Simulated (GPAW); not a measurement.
**How little is enough? Convergence of the optics of RbCl**

Which mesh, basis and number of bands does the spectrum of RbCl need?

Calculated with GPAW 26.7.0; DFT, PBE, plane-wave PAW (GPAW data sets), scalar-relativistic, RPA, optical limit.

This is a report of a sequence of runs, with most program output left out.

The database entry behind the starting cell differs from later determinations by our own check (about 0.5 % short), so it need not match the best structure at ambient conditions.

## 1. The starting structure

Symmetry: Fm-3m, No. 225, cubic system. Conventional cell: a = 6.548 Å, b = 6.548 Å, c = 6.548 Å, α = 90.00°, β = 90.00°, γ = 90.00°. Nearest to Rb lie 6 Cl at 3.27 Å. Cl has 6 Rb at 3.27 Å nearest. Farther neighbours and most contacts between anions are not listed.

## 2. Ground state

The self-consistent density comes first; it also tells whether there is a gap, which decides the occupations and the need for a Drude term.

Input file gs.py:

```python
from ase import Atoms
from ase.dft.bandgap import bandgap
from gpaw import GPAW, PW, FermiDirac

atoms = Atoms(['Rb', 'Cl'],
              cell=[[0.000000000000, 3.274000000000, 3.274000000000],
                    [3.274000000000, 0.000000000000, 3.274000000000],
                    [3.274000000000, 3.274000000000, 0.000000000000]],
              scaled_positions=[[0.000000000000, 0.000000000000, 0.000000000000],
                                [0.500000000000, 0.500000000000, 0.500000000000]],
              pbc=[True, True, True])
atoms.calc = GPAW(mode=PW(500), xc='PBE', kpts={'size': (6, 6, 6), 'gamma': True},
                  occupations=FermiDirac(0.05), maxiter=150, txt='gs.txt')
print('energy (eV)', atoms.get_potential_energy())
print('Fermi level (eV)', atoms.calc.get_fermi_level())
print('valence electrons', atoms.calc.get_number_of_electrons())
print('gap (eV)', bandgap(atoms.calc, output=None)[0])
print('direct gap (eV)', bandgap(atoms.calc, direct=True, output=None)[0])
atoms.calc.write('gs.gpw')
```

Command:

```sh
> OMP_NUM_THREADS=1 python gs.py
```

The job ended after 5.2 s (1 thread of Arm Neoverse V2, shared host; peak memory 0.14 GiB).

There is a gap, 5.05 eV on this mesh (points off the mesh can give less), so no carriers' term is needed.

## 3. Bands for the response

The response needs many more empty bands than the density does.

Input file nscf.py:

```python
from ase.dft.bandgap import bandgap
from gpaw import GPAW, FermiDirac

calc = GPAW('gs.gpw').fixed_density(kpts={'size': (9, 9, 9), 'gamma': True}, nbands=69, convergence={'bands': 63},
                                    occupations=FermiDirac(0.001), txt='nscf.txt')
print('gap (eV)', bandgap(calc, output=None)[0])
print('direct gap (eV)', bandgap(calc, direct=True, output=None)[0])
print('top band over the Fermi level (eV)', min(calc.get_eigenvalues(kpt=k)[62] for k in range(len(calc.get_ibz_k_points()))) - calc.get_fermi_level())
calc.write('full.gpw', mode='all')
```

Command:

```sh
> OMP_NUM_THREADS=1 python nscf.py
```

Elapsed: 2.1 min, on 1 thread; peak memory 0.23 GiB.

## 4. Dielectric function, RPA

Local fields let the induced charge screen the field inside the cell, which as a rule lowers ε, most along directions where the density is uneven.

Input file df.py:

```python
from gpaw.response.df import DielectricFunction

df = DielectricFunction('full.gpw', frequencies={'type': 'nonlinear', 'domega0': 0.03, 'omega2': 8},
                        ecut=60,
                        eta=0.15,
                        nbands=63,
                        txt='df.txt')
for direction in ['x']:
    df.get_dielectric_function(xc='RPA', direction=direction, filename=f'df_{direction}.csv')
```

Command:

```sh
> OMP_NUM_THREADS=1 python df.py
```

Wall time 12 s (1 thread); peak memory 0.31 GiB.

Values under the direct gap are tails of Lorentzian lines. Table of Im ε, E ∥ x by photon energy; read off at these points:

photon energy (eV), Im ε, E ∥ x and a bar:
```
     0.00       0.00 
     0.50       0.00 
     1.00       0.00 
     1.50       0.01 
     2.00       0.01 
     2.50       0.01 
     3.00       0.02 
     3.50       0.02 
     4.00       0.03 
     4.50       0.05 #
     5.00       0.13 ##
     5.50       0.44 #####
     6.00       0.69 #########
     6.50       0.80 ##########
     7.00       1.30 ################
     7.50       1.61 ####################
     7.91       2.22 ###########################
     8.00       2.18 ###########################
     8.50       1.56 ###################
     9.00       0.82 ##########
     9.50       1.19 ###############
    10.00       2.12 ##########################
    10.10       2.26 ############################
    10.50       2.10 ##########################
    10.74       2.43 ##############################
    11.00       2.01 #########################
    11.50       1.38 #################
    12.00       0.90 ###########
    12.50       0.74 #########
    13.00       0.69 #########
    13.50       0.66 ########
    14.00       0.67 ########
    14.50       0.56 #######
```

## 5. K-mesh of the sum at mesh points

A plain sum over mesh points converges slowly, because sharp features of the joint density of states are sampled at few places.

df.py: that of step 4 with these lines changed.

```diff
@@ -5,3 +5,3 @@
                         eta=0.15,
-                        nbands=63,
+                        nbands=43,
                         txt='df.txt')
```

Each run of this series follows a band step on its own mesh, and only the first axis is run.

| k-mesh of the sum at mesh points | electronic dielectric constant ε∞, mean over x, y and z (by symmetry where fewer were run) | against the last (%) | curve against the last (%) | time | memory (GiB) |
| --- | --- | --- | --- | --- | --- |
| 4×4×4 | 2.198 | +0.00 | 26.1 | 21 s | 0.29 |
| 5×5×5 | 2.196 | -0.10 | 20.5 | 25 s | 0.29 |
| 6×6×6 | 2.195 | -0.12 | 15.1 | 37 s | 0.29 |
| 9×9×9 | 2.198 | +0.00 | 0.0 | 2.3 min | 0.31 |

The curve's departure is the area between Im ε of a run and of the last, over the area under the last, as far as both reach. Times are for 1 thread of Arm Neoverse V2, shared host, the bands' step included.

The Im ε has structure finer than the step of the table below, so its rows give means over 0.25 eV, whole bins alone (the curve runs from 0 to 15.0 eV). Peaks (eV: height): 4×4×4 6.548: 2.34, 8.269: 3.08, 9.752: 2.14, 10.955: 3.21, 12.833: 1.12, 14.311: 0.826; 6×6×6 5.816: 0.997, 6.930: 1.61, 8.269: 2.26, 10.096: 2.81, 10.881: 2.80, 13.862: 0.941; 9×9×9 7.907: 2.22, 10.735: 2.43.

The runs together. The Im ε by photon energy; means over each step:

| photon energy (eV) | 4×4×4 | 6×6×6 | 9×9×9 |
| --- | --- | --- | --- |
| 0.25 | 9.2e-4 | 9.0e-4 | 9.0e-4 |
| 0.50 | 0.00184 | 0.00182 | 0.00182 |
| 0.75 | 0.00279 | 0.00275 | 0.00275 |
| 1.00 | 0.00378 | 0.00373 | 0.00373 |
| 1.25 | 0.00482 | 0.00475 | 0.00475 |
| 1.50 | 0.00593 | 0.00583 | 0.00583 |
| 1.75 | 0.00713 | 0.00700 | 0.00700 |
| 2.00 | 0.00844 | 0.00828 | 0.00828 |
| 2.25 | 0.00990 | 0.00969 | 0.00969 |
| 2.50 | 0.0116 | 0.0113 | 0.0113 |
| 2.75 | 0.0135 | 0.0131 | 0.0131 |
| 3.00 | 0.0157 | 0.0152 | 0.0152 |
| 3.25 | 0.0185 | 0.0177 | 0.0177 |
| 3.50 | 0.0219 | 0.0208 | 0.0208 |
| 3.75 | 0.0265 | 0.0247 | 0.0246 |
| 4.00 | 0.0331 | 0.0300 | 0.0297 |
| 4.25 | 0.0438 | 0.0376 | 0.0369 |
| 4.50 | 0.0664 | 0.0506 | 0.0485 |
| 4.75 | 0.142 | 0.0829 | 0.0720 |
| 5.00 | 0.395 | 0.175 | 0.134 |
| 5.25 | 0.256 | 0.174 | 0.280 |
| 5.50 | 0.144 | 0.290 | 0.425 |
| 5.75 | 0.168 | 0.809 | 0.433 |
| 6.00 | 0.299 | 0.643 | 0.674 |
| 6.25 | 0.843 | 0.462 | 0.697 |
| 6.50 | 2.02 | 0.759 | 0.833 |
| 6.75 | 1.23 | 1.17 | 1.13 |
| 7.00 | 0.865 | 1.50 | 1.26 |
| 7.25 | 1.04 | 1.39 | 1.30 |
| 7.50 | 1.43 | 1.30 | 1.59 |
| 7.75 | 1.45 | 1.88 | 1.86 |
| 8.00 | 1.58 | 2.04 | 2.15 |
| 8.25 | 2.78 | 2.15 | 1.92 |
| 8.50 | 1.98 | 1.57 | 1.54 |
| 8.75 | 0.967 | 0.970 | 1.05 |
| 9.00 | 0.936 | 0.991 | 0.838 |
| 9.25 | 0.720 | 0.849 | 0.924 |
| 9.50 | 1.20 | 0.885 | 1.19 |
| 9.75 | 1.99 | 1.56 | 1.65 |
| 10.00 | 1.78 | 2.60 | 2.11 |
| 10.25 | 1.79 | 2.32 | 2.13 |
| 10.50 | 1.66 | 1.63 | 2.13 |
| 10.75 | 2.47 | 2.17 | 2.36 |
| 11.00 | 2.87 | 2.50 | 2.05 |
| 11.25 | 1.80 | 1.80 | 1.99 |
| 11.50 | 1.30 | 1.43 | 1.42 |
| 11.75 | 1.15 | 1.10 | 1.07 |
| 12.00 | 0.953 | 0.831 | 0.901 |
| 12.25 | 0.848 | 0.832 | 0.779 |
| 12.50 | 0.719 | 0.874 | 0.742 |
| 12.75 | 0.978 | 0.682 | 0.717 |
| 13.00 | 0.736 | 0.532 | 0.691 |
| 13.25 | 0.359 | 0.538 | 0.665 |
| 13.50 | 0.352 | 0.708 | 0.668 |
| 13.75 | 0.455 | 0.877 | 0.743 |
| 14.00 | 0.703 | 0.767 | 0.670 |
| 14.25 | 0.805 | 0.481 | 0.519 |
| 14.50 | 0.625 | 0.481 | 0.541 |
| 14.75 | 0.515 | 0.598 | 0.552 |

Even the cheapest run, 4×4×4, lies within 1 % of the last. The curve still moves by 15 % between the last two runs.

## 6. Number of bands

Each empty band adds transitions at higher energy and a little to the static response.

df.py: that of step 5 with these lines changed.

```diff
@@ -5,3 +5,3 @@
                         eta=0.15,
-                        nbands=43,
+                        nbands=12,
                         txt='df.txt')
```

The other runs of the series differ from it in this setting alone.

| number of bands | electronic dielectric constant ε∞, mean over x, y and z (by symmetry where fewer were run) | against the last (%) | time | memory (GiB) |
| --- | --- | --- | --- | --- |
| 12 bands | 1.873 | -14.80 | 2.2 min | 0.28 |
| 16 bands | 2.134 | -2.91 | 2.2 min | 0.28 |
| 24 bands | 2.186 | -0.56 | 2.2 min | 0.29 |
| 41 bands | 2.195 | -0.15 | 2.3 min | 0.3 |
| 63 bands | 2.198 | +0.00 | 2.3 min | 0.31 |

Times are for 1 thread of Arm Neoverse V2, shared host, the bands' step included.

The runs together. Im ε against photon energy; read off at these points:

| photon energy (eV) | 12 bands | 24 bands | 63 bands |
| --- | --- | --- | --- |
| 0.0 | 0 | 0 | 0 |
| 0.1 | 3.4e-4 | 3.6e-4 | 3.6e-4 |
| 0.2 | 6.8e-4 | 7.2e-4 | 7.2e-4 |
| 0.3 | 0.00103 | 0.00108 | 0.00108 |
| 0.4 | 0.00137 | 0.00144 | 0.00145 |
| 0.5 | 0.00172 | 0.00181 | 0.00182 |
| 0.6 | 0.00207 | 0.00218 | 0.00219 |
| 0.7 | 0.00243 | 0.00255 | 0.00256 |
| 0.8 | 0.00279 | 0.00293 | 0.00294 |
| 0.9 | 0.00316 | 0.00331 | 0.00333 |
| 1.0 | 0.00353 | 0.00370 | 0.00373 |
| 1.1 | 0.00391 | 0.00410 | 0.00413 |
| 1.2 | 0.00430 | 0.00451 | 0.00454 |
| 1.3 | 0.00471 | 0.00493 | 0.00496 |
| 1.4 | 0.00512 | 0.00536 | 0.00539 |
| 1.5 | 0.00554 | 0.00580 | 0.00583 |
| 1.6 | 0.00598 | 0.00625 | 0.00628 |
| 1.7 | 0.00643 | 0.00672 | 0.00676 |
| 1.8 | 0.00690 | 0.00720 | 0.00724 |
| 1.9 | 0.00738 | 0.00770 | 0.00775 |
| 2.0 | 0.00789 | 0.00823 | 0.00827 |
| 2.1 | 0.00842 | 0.00877 | 0.00882 |
| 2.2 | 0.00897 | 0.00934 | 0.00939 |
| 2.3 | 0.00955 | 0.00993 | 0.00998 |
| 2.4 | 0.0102 | 0.0106 | 0.0106 |
| 2.5 | 0.0108 | 0.0112 | 0.0113 |
| 2.6 | 0.0115 | 0.0119 | 0.0120 |
| 2.7 | 0.0122 | 0.0126 | 0.0127 |
| 2.8 | 0.0130 | 0.0134 | 0.0135 |
| 2.9 | 0.0138 | 0.0142 | 0.0143 |
| 3.0 | 0.0146 | 0.0151 | 0.0152 |
| 3.1 | 0.0156 | 0.0160 | 0.0161 |
| 3.2 | 0.0166 | 0.0171 | 0.0171 |
| 3.3 | 0.0176 | 0.0182 | 0.0182 |
| 3.4 | 0.0188 | 0.0193 | 0.0194 |
| 3.5 | 0.0201 | 0.0206 | 0.0207 |
| 3.6 | 0.0215 | 0.0221 | 0.0221 |
| 3.7 | 0.0231 | 0.0236 | 0.0237 |
| 3.8 | 0.0248 | 0.0254 | 0.0255 |
| 3.9 | 0.0268 | 0.0273 | 0.0274 |

From 24 bands on, the result stays within 1 % of the last run, at 96 % of its time.

## 7. Local-field cutoff

This series holds local fields. The dielectric matrix grows with this cutoff, and its cost grows faster.

Input file df.py:

```python
from gpaw.response.df import DielectricFunction

df = DielectricFunction('full.gpw', frequencies={'type': 'nonlinear', 'domega0': 0.03, 'omega2': 8},
                        ecut=10,
                        eta=0.15,
                        nbands=63,
                        txt='df.txt')
for direction in ['x']:
    df.get_dielectric_function(xc='RPA', direction=direction, filename=f'df_{direction}.csv')
```

The other runs of the series differ from it in this setting alone.

| local-field cutoff | electronic dielectric constant ε∞, mean over x, y and z (by symmetry where fewer were run) | against the last (%) | main peak (eV) | curve against the last (%) | time | memory (GiB) |
| --- | --- | --- | --- | --- | --- | --- |
| 10 eV | 2.602 | +18.64 | 9.97 | 46.2 | 2.3 min | 0.22 |
| 20 eV | 2.254 | +2.77 | 10.68 | 7.7 | 2.3 min | 0.22 |
| 40 eV | 2.201 | +0.35 | 10.70 | 2.5 | 2.3 min | 0.27 |
| 60 eV | 2.198 | +0.23 | 10.71 | 1.7 | 2.3 min | 0.31 |
| 100 eV | 2.195 | +0.06 | 10.72 | 0.3 | 2.4 min | 0.87 |
| 150 eV | 2.193 | +0.00 | 10.72 | 0.0 | 2.7 min | 2 |

Times are for 1 thread of Arm Neoverse V2, shared host, the bands' step included.

The runs together. Im ε against photon energy; read off at these points:

| photon energy (eV) | 10 eV | 60 eV | 150 eV |
| --- | --- | --- | --- |
| 0.00 | 0 | 0 | 0 |
| 0.50 | 0.00255 | 0.00182 | 0.00179 |
| 1.00 | 0.00521 | 0.00373 | 0.00368 |
| 1.50 | 0.00815 | 0.00583 | 0.00575 |
| 2.00 | 0.0115 | 0.00827 | 0.00815 |
| 2.50 | 0.0157 | 0.0113 | 0.0111 |
| 3.00 | 0.0210 | 0.0152 | 0.0149 |
| 3.50 | 0.0285 | 0.0207 | 0.0204 |
| 4.00 | 0.0402 | 0.0296 | 0.0290 |
| 4.50 | 0.0632 | 0.0481 | 0.0469 |
| 5.00 | 0.162 | 0.134 | 0.130 |
| 5.50 | 0.501 | 0.439 | 0.423 |
| 6.00 | 0.841 | 0.695 | 0.666 |
| 6.50 | 1.17 | 0.799 | 0.772 |
| 7.00 | 1.94 | 1.30 | 1.26 |
| 7.50 | 2.49 | 1.61 | 1.56 |
| 7.91 | 3.10 | 2.22 | 2.19 |
| 8.00 | 2.92 | 2.18 | 2.18 |
| 8.50 | 1.92 | 1.56 | 1.60 |
| 9.00 | 1.30 | 0.820 | 0.826 |
| 9.50 | 2.36 | 1.19 | 1.17 |
| 10.00 | 3.70 | 2.12 | 2.08 |
| 10.50 | 3.23 | 2.10 | 2.10 |
| 10.74 | 2.74 | 2.43 | 2.44 |
| 11.00 | 2.10 | 2.01 | 2.02 |
| 11.50 | 1.10 | 1.38 | 1.42 |
| 12.00 | 0.881 | 0.902 | 0.924 |
| 12.50 | 0.977 | 0.742 | 0.759 |
| 13.00 | 0.922 | 0.692 | 0.704 |
| 13.50 | 1.07 | 0.655 | 0.662 |
| 13.69 | 1.20 | 0.745 | 0.747 |
| 14.00 | 0.992 | 0.674 | 0.677 |
| 14.50 | 1.28 | 0.561 | 0.563 |

From 40 eV on, the result stays within 1 % of the last run, at 85 % of its time. The whole curve is within 5 % from 40 eV on. The first run holds no local fields at all, since the cutoff lies under the shortest reciprocal vector.

## 8. Results

```json
{
  "k-mesh of the sum at mesh points": "4×4×4 (2.198, 21 s)",
  "number of bands": "24 bands (2.186, 2.2 min)",
  "local-field cutoff": "40 eV (2.201, 2.3 min)"
}
```

In words: Settings that hold the static response within 1 %: local-field cutoff: 40 eV; number of bands: 24 bands; k-mesh of the sum at mesh points: 4×4×4. The static response is most sensitive to the local-field cutoff, where the cheapest run is off by 18.6 %. For the whole curve within 5 %: local-field cutoff: 40 eV. Converging each setting alone doesn't prove that they hold together. Convergence concerns the numerics only. Excitons and phonon-assisted transitions are missing; PBE gaps are as a rule too small, which pulls the onset down and ε∞ up. The sum runs over mesh points, so small or evenly spaced maxima can still be ripples of the mesh.

[Machine, clock and banner lines and Python warnings are left out of the logs.]

[Logs are printed without paths, hosts, clocks, repeated set-up lines and the standing remarks that a program may print on its own settings, such as how far it seeks lower states.]

[Hosts, paths, dates, database ids (printed as entryN), source tags and the programs' standing remarks are cut or masked in the printed files.]
